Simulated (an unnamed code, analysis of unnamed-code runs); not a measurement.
# The vacancy V_F in ScOF (P2_1/c) at charge 0, part 2 of 2

How does the lattice of ScOF (P2_1/c) respond to V_F at charge 0, and which states lie at the filling edge? The model is a cell of 96 host atoms with 1 F taken out.

unnamed code; plane-wave PAW DFT, PBEsol; relaxation and single points of a defect supercell.

So far: Starting point; Relaxing the atoms, PBEsol.

### Step 3. Single point on the relaxed structure

Level of this step: plane-wave PAW DFT, PBEsol; single point of a neutral defect supercell on the structure relaxed with PBEsol (unnamed code).

This run also reports how far each state near the gap is spread, and the spin density at the nuclei.

q0_M1.point/input.yaml reads:

```yaml
crystal:
  checkpoint: "../q0_M1.relax_smeared.run"
  host: checkpoint
basis:
  ecutwfc: 420
  xc_grid: 2
hamiltonian:
  xc: pbesol
kpoints:
  mp_grid: { grid: [1, 1, 1] }
magnetization:
  spin_polarized: true
  initial_magnetization: 1
  spin_locking: { lock_magnetization: hard }
scf:
  occupations: { method: fermi_dirac, width: 0.01 }
  max_iter: 80
output:
  forces: true
  eigenvalues: true
  charged_corrections:
    epsilon: [[3.33, 0.0, -0.09], [0.0, 4.06, 0.0], [-0.09, 0.0, 3.96]]
    static_epsilon: [[9.23, 0.0, -0.78], [0.0, 15.47, 0.0], [-0.78, 0.0, 14.34]]
    defect_position: [0.139551, 0.663631, 0.32953]
  eigenstates: { localisation: true }
  populations: true
  efg: {}
  band_densities: [{ bands: [v1, v1] }, { bands: [c1, c1] }]
  write_density: true
  write_potential: true
  volumetric_format: npy
checkpoint:
  read: "../q0_M1.relax_smeared.run"
  write: "../q0_M1.point.run"
  compress: false
  write_wavefunctions: false
  write_every: 100000
```

On the command line:

```console
$ dft run input.yaml --threads 4 --pin off --max-ram 7536MiB --backend cpu --events-out ev --progress --plain --runs-dir out
```

Numbers of over 12 decimals in the logs are rounded to 6 here.

Log:

```text
[...]
crystal.checkpoint: the structure is that of <dir>, a `relax` run, at its step 5: its result, under pbesol at a charge of 0 e; 95 atoms read, 0 with a starting moment; crystal.structure_sha256 for this input is
[...]
Crystal: 95 atoms, lattice volume = 1084.796 Å³
Basis set: ecut = 420 eV, 21205 PW (Γ), exchange–correlation on 144×160×144 points (8 copies of the dense FFT grid, shifted against one another)
Bands: 476, of which v1, the nominal top of the filled ones, is band 381 counted from 1 (380 counted from 0)
Symmetry: 1 space group operations
[...]
k-points: 1
[...]
Stability of the state it starts from, as read at its close in the collinear treatment: not read negative (Ritz values of 1 − χ₀K, real part plus size of imaginary part, from 1.1 to 1.7, by its mixing steps under no symmetry); [...]
Starting moments: Σ|m| = 1 μB on 95 of 95 sites; this step starts from the density that it was given
[...]
SCF iter   1: F=—  HF=-110516.390885 eV  |F-HF|=—  |Δ(HF+E_count)|=         —  Δρ=8.10e-7 (↑8.07e-7 ↓8.10e-7)  dr2=2.57e-8  dr2_m=7.03e-11  M=1.000 μB ∫|m|=1.034 μB  β_m=0.30  ethr=1.07e-11  ⟨swp⟩=7.0  Hψ=2441  notcnv=0
[...]
spin=Collinear: Resta preconditioning applied to the charge; magnetization (m = ρ↑ − ρ↓) channel mixes plain (no charge-response kernel on spin).
SCF iter   2: F=-110516.390885 eV  HF=-110516.390885 eV  |F-HF|=3.06e-9  |Δ(HF+E_count)|=  3.64e-10  Δρ=4.37e-7 (↑4.30e-7 ↓4.37e-7)  dr2=9.59e-9  dr2_m=3.62e-11  M=1.000 μB ∫|m|=1.034 μB  ethr=3.37e-12  ⟨swp⟩=8.5  Hψ=4256  notcnv=0
SCF 1 converged in 2 iterations: F = -110516.390885 eV  dr2 = 9.59e-9
[...]
SCF converged after 2 iterations
[...]
Magnetization: 1.0000 μB (381.0000 up, 380.0000 down)
Absolute magnetization: 1.0356 μB (∫|ρ↑−ρ↓|, with the PAW one-centre terms)
[...]
Per-site moments (μB) at R_I (Å): [(0.000104792, 0.850144), (0.000808668, 0.850986), (0.00239872, 0.848908), [... 92 left out ...]
Free energy (F): -110516.390885 eV
[...]
Internal energy: -110516.390885 eV  (E = F + TS)
E sigma→0 (E₀):  -110516.390885 eV
Fermi energy:    11.369096 (↑ 11.425681, ↓ 9.614331) eV
[...]
--- Forces (eV/Å), atoms counted from 1 ---
  atom   1  Sc    -0.00036751     0.00339016    -0.00003168
  atom   2  Sc    -0.00069733    -0.00056535     0.00167280
  [... 3 atoms left out ...]
  atom   6  Sc    -0.00408958    -0.00219500    -0.00093570
  atom   7  Sc    -0.00047685     0.00110681    -0.00220475
  [... 6 atoms left out ...]
  atom  14  O      0.00100802    -0.00014822     0.00180682
  [... 3 atoms left out ...]
  atom  18  F     -0.00046868     0.00277493     0.00138378
  atom  19  F      0.00150084    -0.00132577     0.00225015
  atom  20  F      0.00194045     0.00292398    -0.00197172
  [... 1 atom left out ...]
  atom  22  F      0.00030278     0.00063959    -0.00161834
  [... 23 atoms left out ...]
  atom  46  F      0.00065032    -0.00134040     0.00175962
  [... 2 atoms left out ...]
  atom  49  Sc    -0.00092476    -0.00290824     0.00151046
  [... 9 atoms left out ...]
  atom  59  O     -0.00235618     0.00076084    -0.00063679
  [... 36 atoms left out ...]
  max |Σ_I F_I| component: 8.59e-5 eV/Å
--- PAW observables at the nuclei: V_zz in 10²¹ V/m², potentials from the cell's mean, atoms counted from 1 ---
  [... 10 lines on atoms farther from the defect left out ...]
  atom   6  Sc V_zz =    +3.418973   η = 0.2363   by run symmetry: allowed
            electrostatic potential = -2368.988426 V   contact ρ = 48427.284920 e/Å³   contact ρ_s (e/Å³): all electrons +0.775114, valence +0.913427
  atom   7  Sc V_zz =    +3.375886   η = 0.3919   by run symmetry: allowed
[...]
atom  14  O  V_zz =    +0.709014   η = 0.1020   by run symmetry: allowed
[...]
atom  18  F  V_zz =    -3.816788   η = 0.9625   by run symmetry: allowed
[...]
atom  19  F  V_zz =    +3.750290   η = 0.9422   by run symmetry: allowed
[...]
atom  20  F  V_zz =    -4.335382   η = 0.7830   by run symmetry: allowed
[...]
atom  22  F  V_zz =    -4.011359   η = 0.8200   by run symmetry: allowed
[...]
atom  46  F  V_zz =    -3.830107   η = 0.8930   by run symmetry: allowed
[...]
atom  49  Sc V_zz =    -2.650267   η = 0.7265   by run symmetry: allowed
[...]
atom  59  O  V_zz =    -0.950995   η = 0.3243   by run symmetry: allowed
[...]
--- Band table (eV) ---
[...]
--- Löwdin populations: 95 sites ---
  site symbol       q [e]    m [muB]
     0     Sc      9.7805     0.0007
     1     Sc      9.7798     0.0020
  [... 3 atoms left out ...]
     5     Sc      9.9125     0.3025
     6     Sc      9.8947     0.2426
  [... 6 atoms left out ...]
    13      O      6.6764    -0.0024
  [... 3 atoms left out ...]
    17      F      7.4792     0.0031
    18      F      7.4788     0.0032
    19      F      7.4716     0.0029
  [... 1 atom left out ...]
    21      F      7.4784     0.0036
  [... 23 atoms left out ...]
    45      F      7.4779     0.0060
  [... 2 atoms left out ...]
    48     Sc      9.8891     0.2278
  [... 9 atoms left out ...]
    58      O      6.6756     0.0009
  [... 36 atoms left out ...]
  spilling = 0.002937 (of n_electrons = 761.000000)
--- Band densities, each state counted as filled ---
  window                                       electrons  max residual (eV)  cut levels
  bands: [v1, v1]                    1.000000 + 1.000000             5.9e-5           0
  bands: [c1, c1]                    1.000000 + 1.000000             1.3e-5           0
```

The job ended after 19 s (4 threads of Intel Xeon 6975P-C (Granite Rapids), shared host; peak memory 2.8 GiB).

States next to the filling edge at the first k-point, on the run's own zero (eigenstates.tsv). The participation number counts the atoms that a state is spread over, of 95; bands count from 0.

| spin | band | energy (eV) | occupation | participation | largest share on | share |
| --- | --- | --- | --- | --- | --- | --- |
| down | 374 | 7.274 | 1.00 | 32.5 | O86 | 0.05 |
| down | 375 | 7.278 | 1.00 | 30.1 | O10 | 0.05 |
| down | 376 | 7.305 | 1.00 | 28.9 | O84 | 0.05 |
| down | 377 | 7.309 | 1.00 | 29.5 | O12 | 0.06 |
| down | 378 | 7.354 | 1.00 | 31.4 | O16 | 0.05 |
| down | 379 | 7.359 | 1.00 | 31.6 | O35 | 0.05 |
| down | 380 | 11.864 | 0.00 | 13.9 | Sc6 | 0.15 |
| down | 381 | 12.005 | 0.00 | 41.2 | Sc8 | 0.05 |
| down | 382 | 12.018 | 0.00 | 31.8 | Sc28 | 0.07 |
| down | 383 | 12.030 | 0.00 | 36.2 | Sc27 | 0.06 |
| down | 384 | 12.041 | 0.00 | 29.9 | Sc29 | 0.08 |
| up | 375 | 7.276 | 1.00 | 29.6 | O36 | 0.06 |
| up | 376 | 7.303 | 1.00 | 28.6 | O56 | 0.06 |
| up | 377 | 7.307 | 1.00 | 29.3 | O12 | 0.06 |
| up | 378 | 7.352 | 1.00 | 30.6 | O16 | 0.05 |
| up | 379 | 7.358 | 1.00 | 30.7 | O35 | 0.05 |
| up | 380 | 10.874 | 1.00 | 7.5 | Sc6 | 0.24 |
| up | 381 | 11.978 | 0.00 | 41.9 | Sc7 | 0.07 |
| up | 382 | 12.011 | 0.00 | 33.8 | Sc28 | 0.06 |
| up | 383 | 12.020 | 0.00 | 32.5 | Sc31 | 0.06 |
| up | 384 | 12.025 | 0.00 | 44.3 | Sc30 | 0.05 |
| up | 385 | 12.031 | 0.00 | 43.4 | Sc29 | 0.04 |

Under PBEsol at the zone centre alone, the highest filled state is spin up, spread over 8 of 95 atoms, and the lowest empty one, 0.99 eV above it, is spin down, spread over 14 of 95 atoms.

Löwdin populations of the atoms near the centre, and their excess over far atoms of the same element, which can also hold differences between inequivalent host sites (the log counts sites from 0):

| atom | distance from the centre (Å) | electrons | excess |
| --- | --- | --- | --- |
| Sc6 | 2.13 | 9.912 | 0.131 |
| Sc7 | 2.22 | 9.895 | 0.114 |
| Sc49 | 2.28 | 9.889 | 0.108 |
| O59 | 2.46 | 6.676 | 0.002 |
| F20 | 2.53 | 7.472 | -0.007 |
| F46 | 2.70 | 7.478 | -0.001 |
| F22 | 2.70 | 7.478 | 0.000 |
| F19 | 2.73 | 7.479 | 0.000 |

The largest moments in the atoms' spheres: Sc6 0.09, Sc49 0.07, Sc7 0.07, F46 0.01, O59 0.01, F20 0.01 μB.

Contact couplings A = (2/3) μ0 ge μB gN μN ρs / (2S h), for each element's most abundant magnetic isotope:

| atom | isotope | distance from the centre (Å) | contact spin density (e/Å³) | A (MHz) |
| --- | --- | --- | --- | --- |
| Sc6 | 45Sc | 2.13 | 0.775 | 124.9 |
| F46 | 19F | 2.70 | 0.137 | 85.2 |
| F22 | 19F | 2.70 | 0.136 | 84.5 |
| Sc7 | 45Sc | 2.22 | 0.487 | 78.5 |
| F18 | 19F | 2.74 | 0.0948 | 59.1 |
| F19 | 19F | 2.73 | 0.0814 | 50.8 |
| F20 | 19F | 2.53 | 0.0769 | 47.9 |
| Sc49 | 45Sc | 2.28 | 0.287 | 46.3 |
| F64 | 19F | 5.14 | 0.0218 | 13.6 |
| Sc51 | 45Sc | 4.09 | 0.0480 | 7.7 |

Spin density in the bc plane at fractional x = 0.140, through the centre, with atoms of Sc and O and F within 0.45 Å of it.

Ten even steps from '0' (0.000 e/Å³) to '9' (0.072 e/Å³), each cell a mean:
```
00000000000000000000000000000000
00000000000000000000000000000000
00000000000000000000000000000000
00000000000000000000000000000000
00000000000000000000000000000000
00000000000000000000000000000000
00000000000000000000000000000000
00000000000000000000000000000000
00000000000000000000000000000000
00000000000000000000000000000000
00000000000000000001100000000000
00000000000000000000000000000000
00000000000000012001111110000000
00000000000000044134444321000000
00000000000000022577777642000000
00000000000000000478999973000000
00000000000000000357899862000000
00000000000000000135687631000000
00000000000000000112444210100000
00000000000000000000111000100000
00000000000000000000000000000000
00000000000000000000000000000000
00000000000000000000000000000000
00000000000000000000000000000000
```
Columns run along b (11.5 Å), rows up along c (10.4 Å). Atoms in or near the plane, at fractional coordinates: Sc at (0.99, 0.11), O at (0.12, 0.24), O at (0.13, 0.49), F at (0.83, 0.17), F at (0.59, 0.08), Sc at (0.99, 0.61), O at (0.12, 0.74), O at (0.13, 0.99), F at (0.66, 0.83), F at (0.84, 0.67), F at (0.59, 0.58).

Valence density in the bc plane at fractional x = 0.140, through the centre, with atoms of Sc and O and F within 0.45 Å of it. It is the smooth field of the valence electrons, not physical close to the nuclei.

Ten steps, logarithmic in the rise over the least value, from '0' (0 e/Å³) to '9' (10 e/Å³), each cell a mean:
```
12478752234543344321100000234431
01345532112222577631222101246531
00122222111112577633576311244420
00122222112332455425898521122100
01245532124553221125898421111000
02478752235664200012454212332100
12578742234543100001111135764211
54455433343321000011110147985235
87422223543210000235421136764368
87422223443321001478741013332478
75345532235653101478741000011257
33478752246763212345420000012223
12478752234543345322100000234431
01345532112222577531000001256531
00122222111113677631000001244420
00122222112332455311000011122100
01245532134553221100001111111000
02478752235664200000000112332100
12578742234543100000000135764211
54455432343321000012111147985235
87422223543210000245431136764368
87422223443331001478741013332478
75445532235653101478741000011257
33478753236764211345420000012223
```
Columns run along b (11.5 Å), rows up along c (10.4 Å). Atoms in or near the plane, at fractional coordinates: Sc at (0.99, 0.11), O at (0.12, 0.24), O at (0.13, 0.49), F at (0.83, 0.17), F at (0.59, 0.08), Sc at (0.99, 0.61), O at (0.12, 0.74), O at (0.13, 0.99), F at (0.66, 0.83), F at (0.84, 0.67), F at (0.59, 0.58).

Electrostatic potential energy in the bc plane at fractional x = 0.140, through the centre, with atoms of Sc and O and F within 0.45 Å of it. With pseudopotentials it is smooth inside the atoms' cores, unlike the true potential.

Ten even steps from '_' (-34 eV) to '@' (14 eV), each cell a mean:
```
@@@@%%--__::##@@@@@@%%**%%%%##++++**%%@@@@@@@@@@@@@@@@@@%%%%@@@@
@@@@@@%%**##%%%%%%@@@@@@@@##==..__--**%%@@@@@@@@@@@@@@##++##@@@@
@@@@@@@@@@%%%%##%%@@@@@@@@##==____--**%%##==**@@@@%%%%%%%%@@@@@@
@@@@@@@@@@%%%%##%%@@@@@@@@%%**====**%%##..__..##@@%%%%%%@@@@@@@@
@@@@@@%%**##%%%%@@@@%%**##%%%%####%%@@##..__::##@@%%%%%%@@@@@@@@
@@@@%%--__::##@@@@@@**--++%%@@@@@@@@@@@@%%##%%@@@@@@%%@@@@@@@@@@
%%%%##::__::%%%%%%%%##**%%@@@@@@@@@@@@@@@@@@@@@@@@##--==%%@@%%%%
==**####**%%%%##****##%%@@@@@@@@@@@@@@@@@@@@@@@@%%--__..**%%**++
__::**%%@@@@%%**==++**%%@@@@@@@@@@@@@@##%%@@@@@@@@++::==%%##--__
__..++%%@@@@%%##****##%%@@@@@@@@@@@@==..--%%@@@@@@@@@@@@%%**..__
..==####**##%%%%%%%%##++##@@@@@@@@%%--..--@@@@@@@@@@@@@@%%##==..
**%%%%--__..##@@@@@@++--++@@@@%%%%%%####%%@@@@@@@@@@@@@@@@%%##**
@@@@%%--__::##@@@@@@%%**%%%%##++++**%%@@@@@@@@@@@@@@@@@@%%%%@@@@
@@@@@@%%**##%%%%%%@@@@@@@@##==..__--##%%@@@@@@@@@@@@@@##++##@@@@
@@@@@@@@@@%%%%##%%@@@@@@@@##--____--##%%@@@@@@@@@@@@%%%%%%@@@@@@
@@@@@@@@@@%%%%%%%%@@@@@@@@%%**====**%%@@@@@@@@@@@@%%%%%%@@@@@@@@
@@@@@@%%**##%%%%@@@@%%**##%%%%##%%%%@@@@@@@@@@@@@@%%%%%%@@@@@@@@
@@@@%%--__::##@@@@@@**--++@@@@@@@@@@@@@@@@@@@@@@@@@@%%@@@@@@@@@@
%%%%##::__::%%%%%%%%##**%%@@@@@@@@@@@@@@@@@@@@@@@@**--==%%@@%%%%
==**####**%%%%##****##%%@@@@@@@@@@@@@@@@@@@@@@@@%%::__..**%%**++
__::**%%@@@@%%**==++**%%@@@@@@@@@@@@%%##%%@@@@@@@@++--++%%##--__
__..++%%@@@@%%##****##%%@@@@@@@@@@%%==..::%%@@@@@@@@@@@@%%**..__
..==####**##%%%%%%%%##++##@@@@@@@@%%--..--@@@@@@@@@@@@@@%%##==..
**%%%%--__..##@@@@@@++::++%%@@%%%%%%%%##@@@@@@@@@@@@@@@@@@%%##**
```
Columns run along b (11.5 Å; values clipped at the 3rd and 97th percentile), rows up along c (10.4 Å). Atoms in or near the plane, at fractional coordinates: Sc at (0.99, 0.11), O at (0.12, 0.24), O at (0.13, 0.49), F at (0.83, 0.17), F at (0.59, 0.08), Sc at (0.99, 0.61), O at (0.12, 0.74), O at (0.13, 0.99), F at (0.66, 0.83), F at (0.84, 0.67), F at (0.59, 0.58).

From the caveats of place-levels on the PBEsol run of this state at the zone centre alone, each cut to its opening words:

- charge 0 (1 μB): its only k-point is the zone centre, where a defect's energies can be off by tenths of an eV or more
- charge 0 (1 μB): flagged: stability check not made

### Step 4. Results

| Property | Result |
| --- | --- |
| charge | 0 |
| total moment | 1.00 μB, locked in the input |
| energy gained in the first finished relaxation of this state as set up | 3.79 eV, from the randomly displaced start |
| largest displacement from the ideal sites | 0.10 Å |
| atoms nearest to the centre | Sc 2.13, Sc 2.22, Sc 2.28, O 2.46, F 2.53, F 2.70, F 2.70, F 2.73, F 2.74 Å |
| highest filled state at the first k-point | spin up, spread over 8 of 95 atoms |
| lowest empty state at the first k-point | 0.99 eV above it, spin down, spread over 14 of 95 atoms |
| largest contact hyperfine coupling | 125 MHz (45Sc, Sc6) |

What this shows: At charge 0 the cell relaxes by 3.79 eV from its start (a figure that depends in part on that start) in its first finished relaxation; after the last one (PBEsol) atoms stand up to 0.10 Å from the ideal sites; at the first k-point the highest filled state is spread over 8 of 95 atoms and the lowest empty one lies 0.99 eV above it. place-levels (PBEsol) holds charge 0 at 1 μB, and puts (+1/0) at 3.76 eV above the valence top, with a gap of 4.55 eV. The energy fell by 3.788 eV from the randomly displaced start; against the sites as typed, O59 ends farthest off, by 0.10 Å, once the mean shift is taken out. Limits: sampling at the zone centre alone can move energies of charged and open-shell states by tenths of an eV or more in cells of this size; PBEsol makes the gap too small and tends to spread out bound carriers.

[Logs are printed without paths, hosts, clocks, repeated set-up lines and the standing remarks that a program may print on its own settings, such as how far it seeks lower states.]

[Hosts, paths, dates, database ids (printed as entryN), source tags and the programs' standing remarks are cut or masked in the printed files.]

[A defect's name tells the site on which it was built; relaxed atoms can leave that site.]

[For some hosts the program warned that the k-mesh of the response run may be too coarse for force constants and the static dielectric constant; such warnings are not shown here.]
